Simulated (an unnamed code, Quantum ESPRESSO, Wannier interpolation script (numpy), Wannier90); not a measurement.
# CrO2: Hall conductivities by two programs, part 2 of 2

The same cell of CrO2 goes through two programs. Which numbers are robust?

unnamed code, and Quantum ESPRESSO with Wannier90; PBE, plane waves, spinors with spin–orbit coupling; Wannier interpolation.

So far. Step 4 (Interpolation on dense meshes): On the meshes from coarse to fine the spin Hall component z:xy at 300 K reads -11, -11 and -11 (hbar/e) S/cm. The value is small. Step 5 (The state with spin–orbit coupling, Quantum ESPRESSO): The run ends ferromagnetic, in the typed pattern.

### Step 8. Wannier90

Level of this step: PBE plane-wave DFT on spinors with spin-orbit coupling, PseudoDojo norm-conserving fully relativistic potentials; Wannier functions (Wannier90).

The subspace is chosen for smoothness across the zone with the frozen states kept; with no localisation steps the functions are the projections of the trial orbitals on that subspace.

w.win

```
num_wann = 56
num_bands = 86
exclude_bands = 1-16
dis_win_max = 36.06
dis_froz_max = 12.86
dis_num_iter = 40
dis_conv_tol = 1e-7
dis_mix_ratio = 0.8
num_iter = 0
conv_tol = 1e-6
conv_window = 4
num_print_cycles = 50
guiding_centres = true
spinors = true
spn_formatted = true
write_u_matrices = true
begin projections
f=0.000000,0.000000,0.000000:s;d
f=0.500000,0.500000,0.500000:s;d
f=0.301000,0.301000,0.000000:s;p
f=0.199000,0.801000,0.500000:s;p
f=0.699000,0.699000,0.000000:s;p
f=0.801000,0.199000,0.500000:s;p
end projections
begin unit_cell_cart
ang
 4.42100000 0.00000000 0.00000000
 0.00000000 4.42100000 0.00000000
 0.00000000 0.00000000 2.91700000
end unit_cell_cart
begin atoms_frac
Cr 0.00000000 0.00000000 0.00000000
Cr 0.50000000 0.50000000 0.50000000
O 0.30100000 0.30100000 0.00000000
O 0.19900000 0.80100000 0.50000000
O 0.69900000 0.69900000 0.00000000
O 0.80100000 0.19900000 0.50000000
end atoms_frac
mp_grid = 3 3 4
begin kpoints
 0.0000000000 0.0000000000 0.0000000000
 0.0000000000 0.0000000000 0.2500000000
 0.0000000000 0.0000000000 0.5000000000
 ... (the rest of the uniform mesh)
end kpoints
```

Launch:

```sh
OMP_NUM_THREADS=1 mpirun -n 8 wannier90.x w > wannier90.out
```

Log:

```text
[excerpt: banners, tables of k-points and intermediate centres left out]
                                    SYSTEM
                                    ------
                              Lattice Vectors (Ang)
                    a_1     4.421000   0.000000   0.000000
                    a_2     0.000000   4.421000   0.000000
                    a_3     0.000000   0.000000   2.917000
                   Unit Cell Volume:      57.01347  (Ang^3)
                        Reciprocal-Space Vectors (Ang^-1)
                    b_1     1.421214   0.000000   0.000000
[...]
 All done: wannier90 exiting
```

This step gave:

```yaml
gauge_invariant_spread: 28.64 Å²
diagonal_spread: 0.001562 Å²
off_diagonal_spread: 8.998 Å²
total_spread: 37.64 Å²
```

Interpolated by postw90 (geninterp) along a path through the zone, the model misses the run's bands near the Fermi energy by 2.3 meV r.m.s. (20 meV at most).

### Step 9. Berry-phase sums

The same sums are made on Wannier90's model.

A script takes Wannier90's subspace and gauge as they are, with no iterations of its own, and reads the exact spin matrices. Pairs of states closer than 0.02 eV are damped in the spin and orbital sums (the key broadening serves the optics alone). Meshes are rounded to multiples of the Wannier mesh, and the results are averaged over the point group, which imposes its zeros and equalities. Vectors are given as (σ_yz, σ_zx, σ_xy). The axis is that of the majority spin, which the programs print as a positive magnetization (up less down electrons); the magnetic moment of electrons points against their spin, so papers that count along it give the other sign.

berry.in

```
seed = w
model = wannier90
reduce_mesh = true
fermi_energy = 10.85599
temperature = 300
threads = 8
electrons = 36
moments = -0.000 -0.000 1.752  -0.000 0.000 1.752  0.000 0.000 -0.081  -0.000 0.000 -0.081  0.000 0.000 -0.081  -0.000 -0.000 -0.081
meshes = 24 24 32  48 48 64  75 75 100
outer_window = -9.13 36.06
frozen_window = -9.13 12.86
broadening = 0.05
plane = -0.5 -0.5 -0.0  1 0 0  0 1 0
plane_points = 61
node_window = 0.2
node_mesh = 10
```

Launch:

```sh
python berry.py berry.in
```

Log:

```text
Wannier interpolation of Berry-phase quantities

 bands 86, functions 56, k-points 36 (3 3 4), neighbours 6
 states in the outer window: 80 to 85; frozen: 40 to 44
 subspace: Omega_I = 28.6417 A^2 [...]; least singular value of the projections 2.45e-01; [...]; share on the trial orbitals 0.9933
 total spread 37.6412 A^2
   n      centre (A)                     spread (A^2)
   1    0.0000    0.0000    0.0000     1.9101
   2    0.0000    0.0000    0.0000     1.9925
   3    0.0000    0.0000    0.0000     0.5314
   4    0.0000    0.0000    0.0000     0.5650
   5    0.0000    0.0000    0.0000     0.5163
   6    0.0000    0.0000    0.0000     0.5357
[...]
sums are averaged over 16 operations of the point group (8 with time reversal)
 Fermi level of the model for 36 electrons at 300 K: 10.8378 eV (-18 meV from the typed one)
 model ready after 11 s

 anomalous Hall conductivity at the Fermi level (S/cm)
   mesh            T = 0: yz          zx          xy    |  T: yz          zx          xy       seconds   points summed
   24   24   32          0.0         0.0        17.6  |         0.0         0.0        23.2      20.3     18432
   48   48   64          0.0         0.0        18.8  |         0.0         0.0        25.0      16.1     14580
   75   75  100          0.0         0.0        19.8  |         0.0         0.0        26.1      48.1     42588
 mesh 24 24 32: spin Hall z:xy x:yz y:zx      -9.7      -0.5      -2.6; orbital    -524.7    -421.2    -386.0; Nernst   0.000   0.000   0.137
 mesh 48 48 64: spin Hall z:xy x:yz y:zx     -10.0      -0.5      -2.6; orbital    -517.8    -421.5    -391.7; Nernst   0.000   0.000   0.174
 mesh 75 75 100: spin Hall z:xy x:yz y:zx     -10.0      -0.5      -2.6; orbital    -521.1    -421.2    -396.2; Nernst   0.000   0.000   0.153
 largest part removed by the averaging on the shifted mesh 24 24 32 (noise of model and mesh): ahc 0, shc 0, ohc 0

 at the Fermi level, T = 300 K: states below 36.000, density of states 1.170 /eV a cell
 anomalous Nernst conductivity yz zx xy (A/(m K)):     0.000     0.000     0.153
 plasma energies xx yy zz (eV):    2.114    2.114    1.953
 spin moment of the model (muB):    0.000    0.000    3.999
 orbital moment about the atoms (muB):   0.0000   0.0000  -0.0671
 spin Hall conductivity ((hbar/e) S/cm); rows current, columns field
   x         0.0        0.0        0.0
             0.0        0.0       -0.5
             0.0        2.6        0.0
   y         0.0        0.0        0.5
             0.0        0.0        0.0
            -2.6        0.0        0.0
   z         0.0      -10.0        0.0
            10.0        0.0        0.0
             0.0        0.0        0.0
 orbital (atom-centred) Hall conductivity ((hbar/e) S/cm); rows current, columns field
   x         0.0        0.0        0.0
             0.0        0.0     -421.2
             0.0      396.2        0.0
   y         0.0        0.0      421.2
             0.0        0.0        0.0
          -396.2        0.0        0.0
   z         0.0     -521.1        0.0
           521.1        0.0        0.0
             0.0        0.0        0.0
[...]
curvature map on 61 x 61 points: largest |Omega| x y z (A^2)        0.0        0.0        0.1

 touching points of neighbouring bands within 0.2 eV: 15 found (7 s; the search isn't exhaustive)
    k (fractional)              lower band  E-EF (eV)  Chern number
  -0.3231  -0.3231  -0.3920       36       0.046 line or unresolved
   0.0256   0.5000   0.1264       35      -0.130 line or unresolved
   0.5000   0.0144   0.1252       35      -0.129 line or unresolved
   0.0419   0.5000  -0.1292       35      -0.135 line or unresolved
   0.5000   0.0649  -0.1332       35      -0.148 line or unresolved
   0.3209   0.3209  -0.3915       36       0.048 line or unresolved
  -0.5000  -0.5000   0.4084       36      -0.053 line or unresolved
   0.4957   0.4999  -0.4673       37       0.012 line or unresolved
  -0.4997   0.4985  -0.5000       35      -0.171 line or unresolved
  -0.3231  -0.3231   0.3920       36       0.046 line or unresolved
   0.5000   0.5000  -0.4084       36      -0.053 line or unresolved
   0.3231   0.3231   0.3920       36       0.046 line or unresolved
   0.0238  -0.0001   0.5000       35       0.049 line or unresolved
   0.3231  -0.3231  -0.3920       36       0.045 line or unresolved
  -0.3231   0.3231  -0.3920       36       0.045 line or unresolved

 done after 114 s
```

The job ended after 1.9 min (8 threads; peak memory 0.59 GiB; 12 min of CPU time).

The model follows the run's bands within 1.5 eV of the Fermi energy to 2.3 meV r.m.s. and 20 meV at worst, inside the 50 and 400 meV that were set as limits.

On the meshes from coarse to fine the Hall conductivity along the spin axis at 300 K reads 23, 25 and 26 S/cm. The value is small, and the last step changes it by about 1.

On the meshes from coarse to fine the spin Hall component z:xy at 300 K reads -10, -10 and -10 (hbar/e) S/cm. The value is small.

### Step 10. The two chains compared

Potentials: norm-conserving in the unnamed code, norm-conserving in Quantum ESPRESSO (the same PseudoDojo files). Cutoffs 900 and 966 eV, self-consistent meshes 4×4×6 and 4×4×6, smearing 0.05 and 0.05 eV.

```tsv
quantity	unnamed code	Quantum ESPRESSO
Hall conductivity along the spin axis (S/cm)	29	26
spin Hall conductivity ((hbar/e) S/cm)	-11	-10
miss along the path near the Fermi energy, r.m.s. (eV)	0.003498	0.0023
```

The runs together. Table of anomalous Hall conductivity by shift of the Fermi energy, zero at the neutral filling:

```tsv
shift of the Fermi energy (eV)	unnamed code (S/cm)	Quantum ESPRESSO (S/cm)
-1.50	67.6	74.7
-1.35	9.2	4.8
-1.20	-15.9	-8.1
-1.05	-27.7	-33.1
-0.95	-79.2	-74.5
-0.80	-247	-267
-0.65	263	236
-0.50	700	701
-0.35	353	355
-0.20	265	271
-0.05	36.8	35.9
0.00	28.7	26.1
0.05	19.4	15.2
0.20	12.4	5.9
0.35	18.6	18.8
0.50	11.6	12.5
0.65	1	1.6
0.80	1.9	4.7
0.95	0.4	0
1.05	7.5	8
1.20	-0.5	-6
1.35	-42.1	-43.6
1.50	-61.4	-61.2
```

### Step 11. Summary of results

```json
{"Hall conductivity along the spin axis, the unnamed code": "29 S/cm", "Hall conductivity along the spin axis, Quantum ESPRESSO": "26 S/cm", "spin Hall conductivity, the unnamed code": "-11 (hbar/e) S/cm", "spin Hall conductivity, Quantum ESPRESSO": "-10 (hbar/e) S/cm"}
```

In words: At the Fermi energy the Hall values are small in both programs, 29 and 26. At the Fermi energy the spin Hall values are small in both programs, -11 and -10. A shift of the Fermi energy by ±0.1 eV moves the largest component of the unnamed-code model between 12.6 and 61.3 S/cm, so doping, disorder or another functional can change it much. Over the scan the two curves (xy) lie furthest apart at a shift of -0.70 eV (4.9 against -24.1), which is 4.1 % of the larger curve's peak. Both models are summed by one script on like meshes, so this tests the states and the Wannier functions, not the sum. The spin operators differ too: projected for the unnamed code, exact for Quantum ESPRESSO. postw90, at 0 K, on coarse meshes and at the typed Fermi energy, gives a Hall vector of (0, 0, 17) S/cm on 18×18×24 and a spin Hall component z:xy of -6.2 on 18×18×24; sums at 0 K on such meshes scatter, so these are rough checks. The self-consistent runs give net moments of 4.00 and 4.00 μB a cell. In the results only the spin Hall component with the spin along the moments is given; where spin–orbit splittings are small, it also hangs on the damping of close pairs (0.02 eV here). Only the intrinsic part is computed; wherever there are carriers, scattering adds side-jump and skew parts of either sign. The typed magnetic state was kept; it was not shown to be the lowest, and a real sample may order otherwise. Without a Hubbard U, semilocal functionals describe the d shells of such compounds poorly.

[Logs and program files are shortened in this print: banners, set-up blocks, solver, clock and traceback lines can be left out without a mark of their own.]

[Logs are printed without paths, hosts, clocks, repeated set-up lines and the standing remarks that a program may print on its own settings, such as how far it seeks lower states.]

[Hosts, paths, dates, database ids (printed as entryN), source tags and the programs' standing remarks are cut or masked in the printed files.]

[Where a cell is said to come from a database of computed structures, the database is the Materials Project.]

[Lattice constants of own cells that a recipe calls measured were typed without a cited source.]

[This study's Quantum ESPRESSO runs used version 7.5.]
